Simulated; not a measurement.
**ZnS (F-43m): modes against uniaxial strain along [001]**

Wanted: the shifts of the zone-centre modes of ZnS (F-43m) with strain.

Method: DFT LDA, scalar-relativistic, plane waves, PAW; PAW set soft_1.

The database entry behind the starting cell differs from later determinations by our own check (about 0.1 % short), so it need not match the best structure at ambient conditions.

**1. The structure**

It takes space group F-43m (No. 216, cubic). The conventional cell has a = 5.404 Å, b = 5.404 Å, c = 5.404 Å, α = 90.00°, β = 90.00°, γ = 90.00°. S has 4 Zn at 2.34 Å nearest. Nearest to Zn lie 4 S at 2.34 Å. Farther neighbours and most contacts between anions are not listed.

**2. Bringing the structure to rest**

Harmonic phonons are second derivatives at a point where the forces vanish, and they are wanted at zero stress, so atoms and cell are relaxed first.

Input file input.yaml:

```yaml
crystal:
  lattice:
    - [0.0, 2.702, 2.702]
    - [2.702, 0.0, 2.702]
    - [2.702, 2.702, 0.0]
  atoms:
    - { symbol: S, position: [0.0, 0.0, 0.0] }
    - { symbol: Zn, position: [0.75, 0.75, 0.75] }
kpoints:
  mp_grid: { grid: [10, 10, 10] }
hamiltonian:
  xc: lda
  pseudopotentials: { kind: paw, paw: { folder: soft_1 }, xc_functional: pbe }
scf:
  occupations: { method: gaussian, width: 0.02 }
output:
  forces: true
  stress: true
  eigenvalues: true
relax:
  adjacent_minimum: "off"
  f_tol: 0.005
  max_steps: 80
  cell: { stress_tol: 0.05 }
```

Started as:

```
$ dft run input.yaml --threads 4 --pin off --max-ram 10240MiB --backend cpu --events-out ev --progress --plain --runs-dir out
```

Numbers of over 12 decimals in the logs are rounded to 6 here.

The program printed:

```text
Engine: dft, aarch64-unknown-linux-gnu
Pseudopotentials: kind: paw
Pseudopotential: S, paw, valence charge 6, recommended cutoff 420 eV (normal), soft_1/S.paw
Pseudopotential: Zn, paw, valence charge 12, recommended cutoff 420 eV (normal), soft_1/Zn.paw
Functional definition: SPW92
  exchange = slater_x
  correlation = pw_c
Crystal: 2 atoms, lattice volume = 39.454 Å³
Basis set: ecut = 420 eV, 749 PW (Γ)
Bands: 13, of which v1, the nominal top of the filled ones, is band 9 counted from 1 (8 counted from 0)
Symmetry: 24 space group operations
Space group: F-43m (ITA 216), of the structure as read, at distance tolerance 3.4e-5 Å
k-points: 47 of 1000 (time reversal used)
Non-local potential: S, projectors of the file, l = 0: 2, l = 1: 2, l = 2: 1
Non-local potential: Zn, projectors of the file, l = 0: 2, l = 1: 2, l = 2: 3, l = 3: 1
PAW form: soft (Blöchl's): semilocal exchange-correlation on the pseudo side does not see the compensation charge
PAW frozen core: S, regenerated for the run's functional, and the local potential with it (the file was generated under x = pbe(κ = 0.804, μ = 0.219515), c = pbe(β = 0.066725))
PAW frozen core: Zn, regenerated for the run's functional, and the local potential with it (the file was generated under x = pbe(κ = 0.804, μ = 0.219515), c = pbe(β = 0.066725))
PAW one-centre angular grid: S, 110 points (default); XC on 64 Gauss nodes
PAW one-centre angular grid: Zn, 590 points (default); XC on 64 Gauss nodes
Initial density: superposition of atomic densities (chi_scale 0.1, normalization cell, long waves kept (reshape's long-wave potential 0.00 eV rms))
Initial wavefunctions: pseudopotential atomic-orbital guess
Functional: x = slater, c = lda
SCF iter   1: F=—  HF=-4117.509465 eV  |F-HF|=—  |Δ(HF+E_count)|=         —  Δρ=3.81e-2  dr2=3.36e-1  ethr=3.10e-3  ⟨swp⟩=6.5  Hψ=4482  notcnv=0
preconditioner: auto → none  [insulator: Δε(μ)=2.092 eV  Ē_g=12.511 eV  σ=0.020 eV  W_gap=1.00  n_scr=14 (ndim 8)  ℏωp=25.1 eV  f_vac=0.000  D(μ)=0.00/eV (n_scr^D=0)  ε∞_Penn≈5.0]
SCF iter   2: F=—  HF=-4117.425619 eV  |F-HF|=—  |Δ(HF+E_count)|=   8.38e-2  Δρ=1.42e-2  dr2=4.22e-2  ethr=1.87e-3  ⟨swp⟩=2.0  Hψ=1551  notcnv=0
SCF iter   3: F=—  HF=-4117.412497 eV  |F-HF|=—  |Δ(HF+E_count)|=   1.31e-2  Δρ=9.45e-3  dr2=1.72e-2  ethr=2.34e-4  ⟨swp⟩=2.0  Hψ=1185  notcnv=0
SCF iter   4: F=—  HF=-4117.408094 eV  |F-HF|=—  |Δ(HF+E_count)|=   4.40e-3  Δρ=2.09e-3  dr2=1.20e-3  ethr=9.58e-5  ⟨swp⟩=2.0  Hψ=1542  notcnv=0
SCF iter   5: F=—  HF=-4117.407970 eV  |F-HF|=—  |Δ(HF+E_count)|=   1.24e-4  Δρ=6.15e-4  dr2=8.33e-5  ethr=6.67e-6  ⟨swp⟩=2.4  Hψ=1074  notcnv=0
SCF iter   6: F=—  HF=-4117.407989 eV  |F-HF|=—  |Δ(HF+E_count)|=   1.82e-5  Δρ=9.31e-5  dr2=1.46e-6  ethr=4.63e-7  ⟨swp⟩=2.3  Hψ=1016  notcnv=0
SCF iter   7: F=-4117.407988 eV  HF=-4117.407988 eV  |F-HF|=1.41e-8  |Δ(HF+E_count)|=   1.21e-7  Δρ=8.63e-6  dr2=2.01e-8  ethr=5.56e-10  ⟨swp⟩=5.0  Hψ=3818  notcnv=0
SCF 1 converged in 7 iterations: F = -4117.407988 eV  dr2 = 2.01e-8
  greatest PAW one-centre occupation: 0.984 electrons in one spin orbital (limit 2), on the Zn atom at site 1 (counted from 0), in its partial waves of l = 2
relax step   1: F+E_penalty+E_count = -4117.40798838 eV  Δ(F+E_penalty+E_count) = +0.000e0 eV  max|allowed force component| = 1.943e-16 eV/Å  Δτ_max = 0.0000 Å  P = -4.555 GPa  Ω = 39.454 Å³  (7 SCF iters, dr2 threshold 1.00e-7 eV, accepted)
Crystal: 2 atoms, lattice volume = 38.079 Å³
Basis set: ecut = 420 eV, 725 PW (Γ)
Initial density: handed on by an earlier stage of this run
Initial wavefunctions: those handed on with the density
iter 1 solved again at ethr=6.43e-6 eV; its pass at ethr=3.10e-3 eV (dr2=1.16e-3 eV) is discarded
SCF iter   1: F=—  HF=-4117.437456 eV  |F-HF|=—  |Δ(HF+E_count)|=         —  Δρ=1.64e-3  dr2=1.12e-3  ethr=6.43e-6  ⟨swp⟩=2.0  Hψ=5284  notcnv=0
preconditioner: auto → none  [insulator: Δε(μ)=2.018 eV  Ē_g=12.301 eV  σ=0.020 eV  W_gap=1.00  n_scr=14 (ndim 8)  ℏωp=25.5 eV  f_vac=0.010  D(μ)=0.00/eV (n_scr^D=0)  ε∞_Penn≈5.3]
SCF iter   2: F=—  HF=-4117.437125 eV  |F-HF|=—  |Δ(HF+E_count)|=   3.31e-4  Δρ=6.39e-4  dr2=1.67e-4  ethr=6.21e-6  ⟨swp⟩=2.7  Hψ=1170  notcnv=0
SCF iter   3: F=—  HF=-4117.437091 eV  |F-HF|=—  |Δ(HF+E_count)|=   3.37e-5  Δρ=4.96e-4  dr2=4.81e-5  ethr=9.30e-7  ⟨swp⟩=2.0  Hψ=987  notcnv=0
SCF iter   4: F=—  HF=-4117.437075 eV  |F-HF|=—  |Δ(HF+E_count)|=   1.59e-5  Δρ=8.23e-5  dr2=1.80e-6  ethr=2.67e-7  ⟨swp⟩=2.1  Hψ=919  notcnv=0
SCF iter   5: F=-4117.437075 eV  HF=-4117.437075 eV  |F-HF|=2.14e-8  |Δ(HF+E_count)|=   3.29e-7  Δρ=2.27e-5  dr2=8.17e-8  ethr=1.11e-9  ⟨swp⟩=4.0  Hψ=2975  notcnv=0
SCF 2 converged in 5 iterations: F = -4117.437075 eV  dr2 = 8.17e-8
  greatest PAW one-centre occupation: 0.983 electrons in one spin orbital (limit 2), on the Zn atom at site 1 (counted from 0), in its partial waves of l = 2
relax step   2: F+E_penalty+E_count = -4117.43707469 eV  Δ(F+E_penalty+E_count) = -2.909e-2 eV  max|allowed force component| = 6.939e-17 eV/Å  Δτ_max = 0.0000 Å  P = -2.026 GPa  Ω = 38.079 Å³  energy of the carried Pulay correction = +4.901e-4 eV  (5 SCF iters, dr2 threshold 2.00e-7 eV, accepted)
Crystal: 2 atoms, lattice volume = 37.045 Å³
iter 1 solved again at ethr=4.54e-6 eV; its pass at ethr=3.10e-3 eV (dr2=8.18e-4 eV) is discarded
SCF iter   1: F=—  HF=-4117.443653 eV  |F-HF|=—  |Δ(HF+E_count)|=         —  Δρ=1.40e-3  dr2=7.64e-4  ethr=4.54e-6  ⟨swp⟩=2.0  Hψ=5320  notcnv=0
preconditioner: auto → none  [insulator: Δε(μ)=2.139 eV  Ē_g=12.442 eV  σ=0.020 eV  W_gap=1.00  n_scr=14 (ndim 8)  ℏωp=25.9 eV  f_vac=0.009  D(μ)=0.00/eV (n_scr^D=0)  ε∞_Penn≈5.3]
SCF iter   2: F=—  HF=-4117.443433 eV  |F-HF|=—  |Δ(HF+E_count)|=   2.20e-4  Δρ=5.64e-4  dr2=1.19e-4  ethr=4.24e-6  ⟨swp⟩=2.5  Hψ=1146  notcnv=0
SCF iter   3: F=—  HF=-4117.443408 eV  |F-HF|=—  |Δ(HF+E_count)|=   2.59e-5  Δρ=4.11e-4  dr2=3.20e-5  ethr=6.60e-7  ⟨swp⟩=2.0  Hψ=987  notcnv=0
SCF iter   4: F=—  HF=-4117.443397 eV  |F-HF|=—  |Δ(HF+E_count)|=   1.03e-5  Δρ=7.12e-5  dr2=1.32e-6  ethr=1.78e-7  ⟨swp⟩=2.1  Hψ=905  notcnv=0
SCF iter   5: F=-4117.443397 eV  HF=-4117.443397 eV  |F-HF|=2.07e-8  |Δ(HF+E_count)|=   1.55e-7  Δρ=1.87e-5  dr2=5.33e-8  ethr=1.11e-9  ⟨swp⟩=6.3  Hψ=3330  notcnv=0
SCF 3 converged in 5 iterations: F = -4117.443397 eV  dr2 = 5.33e-8
relax step   3: F+E_penalty+E_count = -4117.44339709 eV  Δ(F+E_penalty+E_count) = -6.322e-3 eV  max|allowed force component| = 5.435e-17 eV/Å  Δτ_max = 0.0000 Å  P = +0.243 GPa  Ω = 37.045 Å³  energy of the carried Pulay correction = +8.705e-4 eV  (5 SCF iters, dr2 threshold 2.00e-7 eV, accepted)
[...]
relax step   4: F+E_penalty+E_count = -4117.44343482 eV  Δ(F+E_penalty+E_count) = -3.773e-5 eV  max|allowed force component| = 2.660e-17 eV/Å  Δτ_max = 0.0000 Å  P = -0.011 GPa  Ω = 37.153 Å³  energy of the carried Pulay correction = +8.302e-4 eV  (4 SCF iters, dr2 threshold 1.48e-7 eV, accepted)
Initial wavefunctions: pseudopotential atomic-orbital guess (no wavefunctions were taken with the density)
iter 1 solved again at ethr=2.32e-7 eV; its pass at ethr=3.10e-3 eV (dr2=4.18e-5 eV) is discarded
SCF iter   1: F=—  HF=-4117.442610 eV  |F-HF|=—  |Δ(HF+E_count)|=         —  Δρ=1.22e-4  dr2=1.54e-6  ethr=2.32e-7  ⟨swp⟩=3.3  Hψ=6448  notcnv=0
preconditioner: auto → none  [insulator: Δε(μ)=2.119 eV  Ē_g=12.431 eV  σ=0.020 eV  W_gap=1.00  n_scr=14 (ndim 8)  ℏωp=25.8 eV  f_vac=0.014  D(μ)=0.00/eV (n_scr^D=0)  ε∞_Penn≈5.3]
SCF iter   2: F=—  HF=-4117.442610 eV  |F-HF|=—  |Δ(HF+E_count)|=   2.75e-7  Δρ=1.25e-4  dr2=2.39e-6  ethr=8.56e-9  ⟨swp⟩=2.0  Hψ=990  notcnv=0
SCF iter   3: F=—  HF=-4117.442612 eV  |F-HF|=—  |Δ(HF+E_count)|=   1.09e-6  Δρ=1.07e-4  dr2=2.46e-6  ethr=8.56e-9  ⟨swp⟩=2.0  Hψ=987  notcnv=0
SCF iter   4: F=—  HF=-4117.442610 eV  |F-HF|=—  |Δ(HF+E_count)|=   1.21e-6  Δρ=3.81e-6  dr2=2.62e-9  ethr=8.56e-9  ⟨swp⟩=2.0  Hψ=987  notcnv=0
SCF iter   5: F=—  HF=-4117.442610 eV  |F-HF|=—  |Δ(HF+E_count)|=  3.65e-10  Δρ=1.26e-6  dr2=1.74e-10  ethr=1.45e-11  ⟨swp⟩=2.0  Hψ=1036  notcnv=0
SCF iter   6: F=-4117.442610 eV  HF=-4117.442610 eV  |F-HF|=3.64e-12  |Δ(HF+E_count)|=  3.55e-11  Δρ=1.28e-7  dr2=1.77e-12  ethr=1.00e-12  ⟨swp⟩=6.6  Hψ=2933  notcnv=0
SCF 5 converged in 6 iterations: F = -4117.442610 eV  dr2 = 1.77e-12
relax step   5: F+E_penalty+E_count = -4117.44261035 eV  Δ(F+E_penalty+E_count) = +8.245e-4 eV  max|allowed force component| = 4.163e-17 eV/Å  Δτ_max = 0.0000 Å  P = -0.013 GPa  Ω = 37.153 Å³  stress off target by 1.30e-2 GPa  SCF on the basis re-selected at this cell (its energy is not comparable with the rows above)  (6 SCF iters)
basis re-selected at this cell: Δ(F+E_penalty+E_count) = +8.245e-4 eV, ΔP = -0.002 GPa vs the last step (what re-selecting the basis moved, of the pressure what is left beyond the Pulay correction that the steps carried, after the strain that the cell walked since its last selection, with what the two solves' SCF thresholds leave and, on support functions, any second-order correction that the steps lacked; it is no m [...]
SCF converged after 6 iterations
Free energy (F): -4117.442610 eV
Harris-Foulkes:  -4117.442610 eV  (|F-HF|=3.64e-12)
Internal energy: -4117.442610 eV  (E = F + TS)
E sigma→0 (E₀):  -4117.442610 eV
Fermi energy:    7.356606 eV
--- Per-component energies (eV) ---
  E_band       = 8.485699
  E_kinetic    = 255.847976
  E_local      = -2233.151904  (includes V_loc(G=0)·N_el)
  E_nonlocal   = 857.446237
  E_hartree    = 848.201192
  E_xc         = -166.838497
  E_vxc        = -135.718068  (∫ρ·V_xc dr)
  E_paw        = -2401.925805  (= ΣΔE_a)
  E_vpaw       = -432.340693  (= ΣTr[D̂ρ^β])
  E_aug_tail   = -0.000258  (compensation charges beyond the density's cutoff)
  E_ewald      = -1278.731892
  E_core_change = 1.710341  (= ΣΔE_core)
  E_smearing   = -0.000000  (= −TS)
  E_closure    = 0.000000  (closes the sum)
  Σ components = -4117.442610   (vs F -4117.442610, Δ=0.00e0)
--- Forces (eV/Å), atoms counted from 1 ---
  atom   1  S     -0.00000000    -0.00000000     0.00000000
  atom   2  Zn     0.00000000     0.00000000    -0.00000000
  max |Σ_I F_I| component: 2.08e-17 eV/Å
--- Stress (GPa, compression-positive) ---
       -0.013000      -0.000000      -0.000000
       -0.000000      -0.013000      -0.000000
       -0.000000      -0.000000      -0.013000
  P = ⅓ Tr σ = -0.0130 GPa (-0.130 kbar)
--- Band table (eV; the first three rows and the last of 47) ---
  k-point 0: bands = [... 5 lower, 0.1076, 6.2970, 6.2970, 6.2970, 8.4160, 12.4662, 12.4662, 12.4662]
  k-point 1: bands = [... 5 lower, 0.1059, 5.4422, 6.1863, 6.1863, 9.0502, 12.3935, 12.6515, 12.6515]
  k-point 2: bands = [... 5 lower, 0.1056, 3.9831, 5.9201, 5.9201, 9.6608, 12.7101, 13.0161, 13.0161]
  k-point 46: bands = [... 5 lower, 0.5599, 1.3271, 3.2442, 3.3322, 11.3858, 12.0512, 14.5971, 14.6987]
--- Relaxed structure (4 steps of the walk, 4 accepted, 1 SCFs on fresh bases) ---
  F+E_penalty+E_count = -4117.44261035 eV   max|allowed force component| = 4.163e-17 eV/Å   (the final SCF, on the basis selected at the relaxed cell)
  cell:  # Å, volume = 37.1531 Å³
    - [0, 2.648429, 2.648429]
    - [2.648429, 0, 2.648429]
    - [2.648429, 2.648429, 0]
  atoms:
    - { symbol: S, position: [0, 0, 0] }
    - { symbol: Zn, position: [0.750000, 0.750000, 0.750000] }
```

Wall time 4.4 s (4 threads of Arm Neoverse V1, shared host); peak memory 0.34 GiB.

Step by step:

```csv
step,energy less that of the first step (eV),largest force component (eV/Å),pressure (GPa),volume (Å³)
1,0.0000,0.0000,-4.55,39.45
2,-0.0291,0.0000,-2.03,38.08
3,-0.0354,0.0000,0.24,37.04
4,-0.0354,0.0000,-0.01,37.15
5*,-0.0346,0.0000,-0.01,37.15
```

Relaxation steps marked * repeat the geometry before them on a plane-wave basis chosen anew for their cell, so energy and pressure can jump there.

Forces are held to the 24 operations that the run works with; a distortion that breaks them can't arise in this run.

```csv
"conventional cell, symmetrised",before,after,change
a (Å),5.404,5.297,-2.0 %
b (Å),5.404,5.297,-2.0 %
c (Å),5.404,5.297,-2.0 %
volume (Å³/atom),19.73,18.58,-5.8 %
```

Final coordinates:

```xyz
2
Lattice="0.0000 2.6484 2.6484 2.6484 0.0000 2.6484 2.6484 2.6484 0.0000" Properties=species:S:1:pos:R:3 pbc="T T T"
S     0.0000    0.0000    0.0000
Zn    3.9726    3.9726    3.9726
```

Numbers from this step:

```
pressure          : -0.01300 GPa
gap on the k-mesh : 2.119 eV
volume per atom   : 18.58 Å³
```

In this step the volume went from 19.73 to 18.58 Å³/atom.

**3. Tight relaxation**

Phonons need small forces and stress, so the relaxation is finished with tight tolerances on 12×12×12 k points.

input.yaml, the sections that differ from step 2:

```yaml
crystal:
  lattice:
    - [0.0, 2.6484291772, 2.6484291772]
    - [2.6484291772, 0.0, 2.6484291772]
    - [2.6484291772, 2.6484291772, 0.0]
  atoms:
    - { symbol: S, position: [0.0, 0.0, 0.0] }
    - { symbol: Zn, position: [0.75, 0.75, 0.75] }
kpoints:
  mp_grid: { grid: [12, 12, 12] }
scf:
  occupations: { method: fixed }
relax:
  adjacent_minimum: "off"
  f_tol: 0.001
  max_steps: 60
  cell: { stress_tol: 0.01 }
# hamiltonian, output: as in step 2
```

The program printed:

```text
[...]
Crystal: 2 atoms, lattice volume = 37.153 Å³
Basis set: ecut = 420 eV, 725 PW (Γ)
Bands: 13, of which v1, the nominal top of the filled ones, is band 9 counted from 1 (8 counted from 0)
Symmetry: 24 space group operations
[...]
k-points: 72 of 1728 (time reversal used)
[...]
k-point 71: bands = [... 5 lower, 0.5833, 1.3201, 3.1883, 3.2863, 11.8024, 12.4468, 14.0808, 14.2587]
--- Relaxed structure (2 steps of the walk, 2 accepted, 1 SCFs on fresh bases) ---
[...]
cell:  # Å, volume = 37.1501 Å³
    - [0, 2.648358, 2.648358]
    - [2.648358, 0, 2.648358]
    - [2.648358, 2.648358, 0]
  atoms:
    - { symbol: S, position: [0, 0, 0] }
    - { symbol: Zn, position: [0.75, 0.75, 0.75] }
[key lines of the parts left out:]
SCF converged after 6 iterations
Free energy (F): -4117.442650 eV
Fermi energy:    6.298101 eV
P = ⅓ Tr σ = -0.0059 GPa (-0.059 kbar)
```

Run time: 3.8 s. Hardware: 4 threads; peak memory 0.35 GiB.

Little changed from the start: no atom moved by 0.005 Å and no cell edge by 0.1 %.

This step gave:

- pressure: -0.005863 GPa

The forces vanish by symmetry and the pressure is -0.006 GPa, within the tolerances set. The cell now holds 18.58 Å³/atom.

(Continued in part 2 of 3.)

[Logs are printed without paths, hosts, clocks, repeated set-up lines and the standing remarks that a program may print on its own settings, such as how far it seeks lower states.]

[Hosts, paths, dates, database ids (printed as entryN), source tags and the programs' standing remarks are cut or masked in the printed files.]
